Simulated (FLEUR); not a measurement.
# Collinear magnetic orders of MnRh with FLEUR, part 2 of 3

Does MnRh prefer parallel or opposed moments?

FLEUR MaX-R8.1; PBE; all-electron FLAPW, Dirac cores, scalar-relativistic bands.

So far. Step 2 (Order 1, typed as ferro +): After 24 cycles the largest moment stands at 3.54 μB. Step 3 (Run 2 (antiferro q=(1/2,1/2,1/2) +-)): It lies 81.6 meV a seeded atom over the first start, and its largest moment is 3.63 μB against 3.54 μB.

## Step 4: Start 3: antiferro q=(0,1/2,1/2) +-

Reversing part of the moments tests the sign of the couplings between them.

This order needs a doubled cell of 4 atoms. The mesh is halved along the doubled vector, so that both cells sample the same points. The k list default-1 (kpts.xml, not shown) is a Γ-centred 10×5×10 mesh.

inp.xml

```
<?xml version="1.0" encoding="UTF-8" standalone="no"?>
<fleurInput fleurInputVersion="0.39">
   <comment>
      MnRh
   </comment>
   <calculationSetup>
      <cutoffs Kmax="3.6" Gmax="10.8" GmaxXC="10.8" numbands="0"/>
      <scfLoop itmax="90" minDistance="0.00002" maxIterBroyd="15" imix="Anderson" alpha="0.05" precondParam="0.0" spinf="2.0" sdNocoIR="T"/>
      <coreElectrons ctail="T" frcor="F" kcrel="0" coretail_lmax="0"/>
      <xcFunctional name="pbe" relativisticCorrections="F"/>
      <magnetism jspins="2"/>
      <soc l_soc="F" theta="0.0" phi="0.0" spav="F"/>
      <expertModes spex="0" secvar="F"/>
      <geometryOptimization l_f="F" forcealpha="1.0" forcemix="BFGS" epsdisp="0.00001" epsforce="0.00001"/>
      <ldaU l_linMix="F" mixParam="0.05" spinf="1.0"/>
   </calculationSetup>
   <cell>
      <bzIntegration valenceElectrons="60.0" mode="hist" fermiSmearingEnergy="0.00110248">
         <kPointListSelection listName="default-1"/>
         <xi:include xmlns:xi="http://www.w3.org/2001/XInclude" href="kpts.xml"> </xi:include>
      </bzIntegration>
      <xi:include xmlns:xi="http://www.w3.org/2001/XInclude" href="sym.xml"> </xi:include>
      <bulkLattice scale="1.0">
         <bravaisMatrix>
            <row-1>    5.7523263232824000     0.0000000000000000     0.0000000000000000</row-1>
            <row-2>    0.0000000000000000    11.5046526465648000     0.0000000000000000</row-2>
            <row-3>    0.0000000000000000     5.7523263232824000     5.7523263232824000</row-3>
         </bravaisMatrix>
      </bulkLattice>
   </cell>
   <atomSpecies>
      <species name="Manganese 3.500" element="Mn" atomicNumber="25">
         <mtSphere radius="2.43" gridPoints="803" logIncrement="0.015"/>
         <atomicCutoffs lmax="10" lnonsphr="8"/>
         <electronConfig flipSpins="F">
            <coreConfig>(1s1/2) (2s1/2) (2p1/2) (2p3/2)</coreConfig>
            <valenceConfig>(3s1/2) (3p1/2) (3p3/2) (4s1/2) (3d3/2) (3d5/2)</valenceConfig>
            <stateOccupation state="(3d3/2)" spinUp="1.25" spinDown="0.75"/>
            <stateOccupation state="(3d5/2)" spinUp="3.0" spinDown="0.0"/>
         </electronConfig>
         <energyParameters s="4" p="4" d="3" f="4"/>
         <lo type="SCLO" l="0" n="3" eDeriv="0"/>
         <lo type="SCLO" l="1" n="3" eDeriv="0"/>
      </species>
      <species name="Manganese -3.500" element="Mn" atomicNumber="25">
         <mtSphere radius="2.43" gridPoints="803" logIncrement="0.015"/>
         <atomicCutoffs lmax="10" lnonsphr="8"/>
         <electronConfig flipSpins="F">
            <coreConfig>(1s1/2) (2s1/2) (2p1/2) (2p3/2)</coreConfig>
            <valenceConfig>(3s1/2) (3p1/2) (3p3/2) (4s1/2) (3d3/2) (3d5/2)</valenceConfig>
            <stateOccupation state="(3d3/2)" spinUp="0.75" spinDown="1.25"/>
            <stateOccupation state="(3d5/2)" spinUp="0.0" spinDown="3.0"/>
         </electronConfig>
         <energyParameters s="4" p="4" d="3" f="4"/>
         <lo type="SCLO" l="0" n="3" eDeriv="0"/>
         <lo type="SCLO" l="1" n="3" eDeriv="0"/>
      </species>
      <species name="Rhodium (Rh)" element="Rh" atomicNumber="45">
         <mtSphere radius="2.43" gridPoints="803" logIncrement="0.016"/>
         <atomicCutoffs lmax="10" lnonsphr="8"/>
         <electronConfig flipSpins="F">
            <coreConfig>(1s1/2) (2s1/2) (2p1/2) (2p3/2) (3s1/2) (3p1/2) (3p3/2) (4s1/2) (3d3/2) (3d5/2)</coreConfig>
            <valenceConfig>(4p1/2) (4p3/2) (5s1/2) (4d3/2) (4d5/2)</valenceConfig>
            <stateOccupation state="(5s1/2)" spinUp="0.500000" spinDown="0.500000"/>
            <stateOccupation state="(4d3/2)" spinUp="1.600000" spinDown="1.600000"/>
            <stateOccupation state="(4d5/2)" spinUp="2.400000" spinDown="2.400000"/>
         </electronConfig>
         <energyParameters s="5" p="5" d="4" f="4"/>
         <lo type="SCLO" l="1" n="4" eDeriv="0"/>
      </species>
   </atomSpecies>
   <atomGroups>
      <atomGroup species="Manganese 3.500">
         <relPos label="                   1">.0000000000 .0000000000 .0000000000</relPos>
         <force calculate="T" relaxXYZ="TTT"/>
      </atomGroup>
      <atomGroup species="Manganese -3.500">
         <relPos label="                   2">.0000000000 1.000/2.000 .0000000000</relPos>
         <force calculate="T" relaxXYZ="TTT"/>
      </atomGroup>
      <atomGroup species="Rhodium (Rh)">
         <relPos label="                   3">1.000/2.000 .0000000000 1.000/2.000</relPos>
         <relPos label="                   4">1.000/2.000 1.000/2.000 1.000/2.000</relPos>
         <force calculate="T" relaxXYZ="TTT"/>
      </atomGroup>
   </atomGroups>
   <output dos="F" band="F" slice="F">
      <bandDOS minEnergy="-.5*Htr" maxEnergy="0.5*Htr" sigma="0.015" storeEVData="T"/>
      <plotting iplot="0" polar="F">
         <plot TwoD="T" vec1="  1.0  0.0  0.0" vec2="  0.0  1.0  0.0" vec3="  0.0  0.0  1.0" zero="  0.0  0.0  0.0" file="plot"/>
      </plotting>
      <moessbauerParams electricFieldGradient="F" isomerShift="F" coreHyperfine="F" valenceHyperfine="F"/>
   </output>
</fleurInput>
```

crystal.txt

```
MnRh
&input film=F cartesian=F /
3.04400000000  0.00000000000  0.00000000000
0.00000000000  6.08800000000  0.00000000000
0.00000000000  3.04400000000  3.04400000000
1.8897261246
1.0 1.0 1.0

4
25 0.00000000000  0.00000000000  0.00000000000 : 3.500
25 0.00000000000  0.50000000000  0.00000000000 : -3.500
45 0.50000000000  0.00000000000  0.50000000000
45 0.50000000000  0.50000000000  0.50000000000

&kpt div1=10 div2=5 div3=10 gamma=T /
```

Started as:

```
$ OMP_NUM_THREADS=1 inpgen -f crystal.txt > inpgen.log  # inp.xml is then edited as shown
$ OMP_NUM_THREADS=1 mpirun -n 4 fleur_MPI > fleur.log
```

The log of the run:

```text
[banner, memory and clock lines left out]
Welcome to FLEUR        (www.flapw.de)
      MaX-Release 8.1          (www.max-centre.eu)

 ========== k-point set info ==========
 Selected k-point list: default-1
 k-point list type: mesh
 10 x 5 x 10
 Number of k points: 108

 [... set-up left out ...]
 Iteration:     1   Distance:      25.89859538 me/bohr^3
 Iteration:     2   Distance:      14.61953004 me/bohr^3
 Iteration:     3   Distance:       9.06945409 me/bohr^3
 Iteration:     4   Distance:       5.25689134 me/bohr^3
 Iteration:     5   Distance:       5.34380741 me/bohr^3
[...]
<sumOfEigenvalues value="    -7050.6114358551">
               <coreElectrons value="-7017.1844545918"/>
               <valenceElectrons value="-33.4269812633"/>
            </sumOfEigenvalues>
         [... left out ...]
            <freeEnergy value="-11887.8729603924"/>
            <extrapolationTo0K value="-11887.8726736487"/>
         </totalEnergy>
         <densityConvergence units="me/bohr^3">
            <chargeDensity spin="1" distance="0.0000096692"/>
            <chargeDensity spin="2" distance="0.0000097590"/>
            <overallChargeDensity distance="0.0000138797"/>
            <spinDensity distance="0.0000135947"/>
         </densityConvergence>
      </iteration>
```

It took 65 s on 4 MPI ranks of Intel Xeon 6975P-C (Granite Rapids), shared host; peak memory 0.38 GiB; 4.3 min of CPU time.

Spin moment in the muffin-tin sphere by atom:

| atom | spin moment in the muffin-tin sphere (μB) |
| --- | --- |
| Mn1 | 3.66 |
| Mn2 | -3.66 |
| Rh3 | 0.00 |
| Rh4 | 0.00 |

Numbers from this step:

```
free energy                                                       : -323485.5028 eV
program's band gap on this mesh (in a metal only a level spacing) : 2.07e-7 eV
magnetization                                                     : 0 μB
final state                                                       : antiferromagnetic
```

It lies 17.5 meV a seeded atom over the first start, and its largest moment is 3.66 μB against 3.54 μB.

## Step 5: Order 4, typed as antiferro q=(0,0,1/2) +-

Another pattern of signs weighs the neighbour shells otherwise.

The cell is doubled to 4 atoms to hold this order. The mesh is halved along the doubled vector, so that both cells sample the same points. The k list default-1 (kpts.xml, not shown) is a Γ-centred 10×10×5 mesh.

Changes to inp.xml since step 4:

```diff
@@ -25,4 +25,4 @@
             <row-1>    5.7523263232824000     0.0000000000000000     0.0000000000000000</row-1>
-            <row-2>    0.0000000000000000    11.5046526465648000     0.0000000000000000</row-2>
-            <row-3>    0.0000000000000000     5.7523263232824000     5.7523263232824000</row-3>
+            <row-2>    0.0000000000000000     5.7523263232824000     0.0000000000000000</row-2>
+            <row-3>    0.0000000000000000     0.0000000000000000    11.5046526465648000</row-3>
          </bravaisMatrix>
@@ -77,3 +77,3 @@
       <atomGroup species="Manganese -3.500">
-         <relPos label="                   2">.0000000000 1.000/2.000 .0000000000</relPos>
+         <relPos label="                   2">.0000000000 .0000000000 1.000/2.000</relPos>
          <force calculate="T" relaxXYZ="TTT"/>
@@ -81,4 +81,4 @@
       <atomGroup species="Rhodium (Rh)">
-         <relPos label="                   3">1.000/2.000 .0000000000 1.000/2.000</relPos>
-         <relPos label="                   4">1.000/2.000 1.000/2.000 1.000/2.000</relPos>
+         <relPos label="                   3">1.000/2.000 1.000/2.000 1.000/4.000</relPos>
+         <relPos label="                   4">1.000/2.000 1.000/2.000 -1.000/4.000</relPos>
          <force calculate="T" relaxXYZ="TTT"/>
```

crystal.txt

```
MnRh
&input film=F cartesian=F /
3.04400000000  0.00000000000  0.00000000000
0.00000000000  3.04400000000  0.00000000000
0.00000000000  0.00000000000  6.08800000000
1.8897261246
1.0 1.0 1.0

4
25 0.00000000000  0.00000000000  0.00000000000 : 3.500
25 0.00000000000  0.00000000000  0.50000000000 : -3.500
45 0.50000000000  0.50000000000  0.25000000000
45 0.50000000000  0.50000000000  0.75000000000

&kpt div1=10 div2=10 div3=5 gamma=T /
```

The log of the run:

```text
[banner, memory and clock lines left out]
Welcome to FLEUR        (www.flapw.de)
      MaX-Release 8.1          (www.max-centre.eu)

 ========== k-point set info ==========
 Selected k-point list: default-1
 k-point list type: mesh
 0 x 0 x 0
 Number of k points: 64

 [... set-up left out ...]
 Iteration:     1   Distance:      27.31753550 me/bohr^3
 Iteration:     2   Distance:      14.68381422 me/bohr^3
 Iteration:     3   Distance:       8.94919292 me/bohr^3
 Iteration:     4   Distance:       5.02840794 me/bohr^3
 Iteration:     5   Distance:       5.38165289 me/bohr^3
[...]
<sumOfEigenvalues value="    -7050.3685810902">
               <coreElectrons value="-7017.0884102123"/>
               <valenceElectrons value="-33.2801708779"/>
            </sumOfEigenvalues>
         [... left out ...]
            <freeEnergy value="-11887.8666138866"/>
            <extrapolationTo0K value="-11887.8663542829"/>
         </totalEnergy>
         <densityConvergence units="me/bohr^3">
            <chargeDensity spin="1" distance="0.0000091588"/>
            <chargeDensity spin="2" distance="0.0000092510"/>
            <overallChargeDensity distance="0.0000124647"/>
            <spinDensity distance="0.0000135485"/>
         </densityConvergence>
      </iteration>
```

It took 33 s on 4 MPI ranks; peak memory 0.33 GiB; 2.2 min of CPU time.

Numbers from this step:

| Property | Result |
| --- | --- |
| free energy | -323485.3301 eV |
| program's band gap on this mesh (in a metal only a level spacing) | 0.001135 eV |
| magnetization | 0 μB |
| final state | antiferromagnetic |
| largest moment | 3.646 μB |

It lies 104 meV a seeded atom over the first start, and its largest moment is 3.65 μB against 3.54 μB.

## Step 6: Run 5 (no spin polarisation)

Without spin polarisation no moment can form, so the difference from the other runs is what forming moments gains.

The k list default-1 (kpts.xml, not shown) is a Γ-centred 10×10×10 mesh.

Changes to inp.xml since step 5:

```diff
@@ -10,3 +10,3 @@
       <xcFunctional name="pbe" relativisticCorrections="F"/>
-      <magnetism jspins="2"/>
+      <magnetism jspins="1"/>
       <soc l_soc="F" theta="0.0" phi="0.0" spav="F"/>
@@ -17,3 +17,3 @@
    <cell>
-      <bzIntegration valenceElectrons="60.0" mode="hist" fermiSmearingEnergy="0.00110248">
+      <bzIntegration valenceElectrons="30.0" mode="hist" fermiSmearingEnergy="0.00110248">
          <kPointListSelection listName="default-1"/>
@@ -26,3 +26,3 @@
             <row-2>    0.0000000000000000     5.7523263232824000     0.0000000000000000</row-2>
-            <row-3>    0.0000000000000000     0.0000000000000000    11.5046526465648000</row-3>
+            <row-3>    0.0000000000000000     0.0000000000000000     5.7523263232824000</row-3>
          </bravaisMatrix>
@@ -31,3 +31,3 @@
    <atomSpecies>
-      <species name="Manganese 3.500" element="Mn" atomicNumber="25">
+      <species name="Manganese (Mn)" element="Mn" atomicNumber="25">
          <mtSphere radius="2.43" gridPoints="803" logIncrement="0.015"/>
@@ -37,17 +37,4 @@
             <valenceConfig>(3s1/2) (3p1/2) (3p3/2) (4s1/2) (3d3/2) (3d5/2)</valenceConfig>
-            <stateOccupation state="(3d3/2)" spinUp="1.25" spinDown="0.75"/>
-            <stateOccupation state="(3d5/2)" spinUp="3.0" spinDown="0.0"/>
-         </electronConfig>
-         <energyParameters s="4" p="4" d="3" f="4"/>
-         <lo type="SCLO" l="0" n="3" eDeriv="0"/>
-         <lo type="SCLO" l="1" n="3" eDeriv="0"/>
-      </species>
-      <species name="Manganese -3.500" element="Mn" atomicNumber="25">
-         <mtSphere radius="2.43" gridPoints="803" logIncrement="0.015"/>
-         <atomicCutoffs lmax="10" lnonsphr="8"/>
-         <electronConfig flipSpins="F">
-            <coreConfig>(1s1/2) (2s1/2) (2p1/2) (2p3/2)</coreConfig>
-            <valenceConfig>(3s1/2) (3p1/2) (3p3/2) (4s1/2) (3d3/2) (3d5/2)</valenceConfig>
-            <stateOccupation state="(3d3/2)" spinUp="0.75" spinDown="1.25"/>
-            <stateOccupation state="(3d5/2)" spinUp="0.0" spinDown="3.0"/>
+            <stateOccupation state="(3d3/2)" spinUp="1.000000" spinDown="1.000000"/>
+            <stateOccupation state="(3d5/2)" spinUp="1.500000" spinDown="1.500000"/>
          </electronConfig>
@@ -72,3 +59,3 @@
    <atomGroups>
-      <atomGroup species="Manganese 3.500">
+      <atomGroup species="Manganese (Mn)">
          <relPos label="                   1">.0000000000 .0000000000 .0000000000</relPos>
@@ -76,9 +63,4 @@
       </atomGroup>
-      <atomGroup species="Manganese -3.500">
-         <relPos label="                   2">.0000000000 .0000000000 1.000/2.000</relPos>
-         <force calculate="T" relaxXYZ="TTT"/>
-      </atomGroup>
       <atomGroup species="Rhodium (Rh)">
-         <relPos label="                   3">1.000/2.000 1.000/2.000 1.000/4.000</relPos>
-         <relPos label="                   4">1.000/2.000 1.000/2.000 -1.000/4.000</relPos>
+         <relPos label="                   2">1.000/2.000 1.000/2.000 1.000/2.000</relPos>
          <force calculate="T" relaxXYZ="TTT"/>
```

crystal.txt

```
MnRh
&input film=F cartesian=F /
3.04400000000  0.00000000000  0.00000000000
0.00000000000  3.04400000000  0.00000000000
0.00000000000  0.00000000000  3.04400000000
1.8897261246
1.0 1.0 1.0

2
25 0.00000000000  0.00000000000  0.00000000000
45 0.50000000000  0.50000000000  0.50000000000

&kpt div1=10 div2=10 div3=10 gamma=T /
```

The log of the run:

```text
[banner, memory and clock lines left out]
Welcome to FLEUR        (www.flapw.de)
      MaX-Release 8.1          (www.max-centre.eu)

 ========== k-point set info ==========
 Selected k-point list: default-1
 k-point list type: mesh
 10 x 10 x 10
 Number of k points: 56

 [... set-up left out ...]
 Iteration:     1   Distance:      47.39003502 me/bohr^3
 Iteration:     2   Distance:      15.19226181 me/bohr^3
 Iteration:     3   Distance:      13.35594177 me/bohr^3
 Iteration:     4   Distance:       5.22530964 me/bohr^3
 Iteration:     5   Distance:       4.68117001 me/bohr^3
[...]
<FermiEnergy value="0.3750011900" units="Htr"/>
         [... left out ...]
         <totalEnergy value="    -5943.8889436297" units="Htr">
            <sumOfEigenvalues value="    -3526.2731973837">
               <coreElectrons value="-3509.4120975521"/>
               <valenceElectrons value="-16.8610998317"/>
            </sumOfEigenvalues>
         [... left out ...]
            <freeEnergy value="-5943.8897023563"/>
            <extrapolationTo0K value="-5943.8893229930"/>
         </totalEnergy>
         <densityConvergence units="me/bohr^3">
            <chargeDensity spin="1" distance="0.0000086072"/>
         </densityConvergence>
      </iteration>
```

Elapsed: 6.9 s, on 4 MPI ranks; peak memory 0.24 GiB; 27 s of CPU time.

Read from the output:

```yaml
free_energy: -161741.4785 eV
program_s_band_gap_on_this_mesh_in_a_metal_only_a_level_spacing: 0.004580 eV
final_state: non-magnetic (no spin polarisation)
```

It lies 1290 meV a seeded atom over the first start.

## Step 7: Energies of the orders

Free energies are divided by the number of seeded atoms, so that cells of unlike size compare. Wavevectors q in the names are fractions of the primitive cell's reciprocal vectors.

Orders:

| start | final state | typed order kept | energy over the lowest (meV a seeded atom) | largest sphere moment (μB) | net moment (μB a primitive cell) | mesh matched | CPU time (s) |
| --- | --- | --- | --- | --- | --- | --- | --- |
| ferro + | ferromagnetic | yes | 0 | 3.539 | 4.117 | yes | 48.7 |
| antiferro q=(1/2,1/2,1/2) +- | antiferromagnetic | yes | 81.58 | 3.627 | 0 | yes | 187.3 |
| antiferro q=(0,1/2,1/2) +- | antiferromagnetic | yes | 17.46 | 3.663 | 0 | yes | 258.9 |
| antiferro q=(0,0,1/2) +- | antiferromagnetic | yes | 103.8 | 3.646 | 0 | yes | 132.1 |
| no spin polarisation | non-magnetic | - | 1290 | 0 | 0 | yes | 26.68 |

(Part 2 of 3 ends here.)

[Logs and program files are shortened in this print: banners, set-up blocks, solver, clock and traceback lines can be left out without a mark of their own.]

[Logs are printed without paths, hosts, clocks, repeated set-up lines and the standing remarks that a program may print on its own settings, such as how far it seeks lower states.]

[Hosts, paths, dates, database ids (printed as entryN), source tags and the programs' standing remarks are cut or masked in the printed files.]

[Where a cell is said to come from a database of computed structures, the database is the Materials Project.]
